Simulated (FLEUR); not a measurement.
Computed results, one entry a study.

**GdAl: which magnetic order is lowest**

It takes space group Pm-3m (No. 221, cubic). The conventional cell has a = 3.628 Å, b = 3.628 Å, c = 3.628 Å, α = 90.00°, β = 90.00°, γ = 90.00°. Nearest to Gd lie 8 Al at 3.14 Å. Nearest to Al lie 8 Gd at 3.14 Å. Farther neighbours are not listed.

```xyz
4
Lattice="3.6280 0.0000 0.0000 0.0000 3.6280 0.0000 0.0000 0.0000 7.2559" Properties=species:S:1:pos:R:3 pbc="T T T"
Gd    0.0000    0.0000    0.0000
Gd    0.0000    0.0000    3.6280
Al    1.8140    1.8140    1.8140
Al    1.8140    1.8140    5.4419
```

```
method                                                                      : PBE with U = 6.7 eV, J = 0.7 eV on Gd f; all-electron FLAPW, Dirac cores, scalar-relativistic bands (and 1 further level or step)
program                                                                     : FLEUR MaX-R8.1
settings of one run                                                         : kmax 3.6 1/bohr, gmax 10.8 1/bohr, muffin tin radii Gd: 2.8, Al: 2.8 bohr, lmax Gd: [10, 8], Al: [10, 8], hist occupations, smearing width 0.05 eV, mixer Anderson, mixing 0.05, max iterations 130, stop 0.0001 me/bohr³, collinear spin, 6×6×3 k-mesh, double counting FLL, mesh matched on, seeded occupations whole cubic f orbitals, Hund's first rule, starting moments 7 -7 0 0 μB
cost                                                                        : 4 runs, 3.1 min in all on 4 MPI ranks of Intel Xeon Platinum 8488C (Sapphire Rapids), shared host (the runs of this entry)
notes                                                                       : Only 3 starts were tried; other patterns of signs, canted and longer-period orders were not.
lowest state found                                                          : antiferromagnetic (initial antiferro q=(0,0,1/2) +-)
largest site spin moment                                                    : 7.25 μB
next finished state                                                         : antiferromagnetic, 19.6 meV a seeded atom higher
orbital moment on the atom of largest spin, along its spin (spin–orbit run) : -0.0285 μB
spin plus orbital moment                                                    : Gd 7.21 μB
```

The lowest state found is antiferromagnetic, reached from the start antiferro q=(0,0,1/2) +-, with moments up to 7.25 μB. The next finished state costs 20 meV a seeded atom.

### Collinear magnetic orders of YbPd with FLEUR

It takes space group Pm-3m (No. 221, cubic). Conventional cell: a = 3.447 Å, b = 3.447 Å, c = 3.447 Å, α = 90.00°, β = 90.00°, γ = 90.00°. Yb has 8 Pd at 2.99 Å nearest. Nearest to Pd lie 8 Yb at 2.99 Å. Farther neighbours are not listed.

```
method                   : LDA (VWN) with U = 8.2 eV, J = 0.7 eV on Yb f; all-electron FLAPW, Dirac cores, scalar-relativistic bands
program                  : FLEUR MaX-R8.1
settings of one run      : kmax 3.6 1/bohr, gmax 10.8 1/bohr, muffin tin radii Yb: 2.75, Pd: 2.75 bohr, lmax Yb: [10, 8], Pd: [10, 8], hist occupations, smearing width 0.03 eV, mixer Anderson, mixing 0.05, max iterations 130, stop 0.0001 me/bohr³, collinear spin, 6×3×6 k-mesh, double counting FLL, mesh matched on, seeded occupations whole cubic f orbitals, Hund's first rule, starting moments 1 -1 0 0 μB
cost                     : 3 runs, 2.5 min in all on 4 MPI ranks of Intel Xeon Platinum 8488C (Sapphire Rapids), shared host (the runs of this entry)
notes                    : Known weakness: open f shell state may not be lowest.
lowest state found       : non-magnetic (initial antiferro q=(0,1/2,1/2) +-)
largest site spin moment : 0 μB
```

The lowest state carries no moment above 0.15 μB, and no start kept one. Only 3 starts were tried; other patterns of signs, canted and longer-period orders were not.

[Logs and program files are shortened in this print: banners, set-up blocks, solver, clock and traceback lines can be left out without a mark of their own.]

[Logs are printed without paths, hosts, clocks, repeated set-up lines and the standing remarks that a program may print on its own settings, such as how far it seeks lower states.]

[Hosts, paths, dates, database ids (printed as entryN), source tags and the programs' standing remarks are cut or masked in the printed files.]

[Where a cell is said to come from a database of computed structures, the database is the Materials Project.]
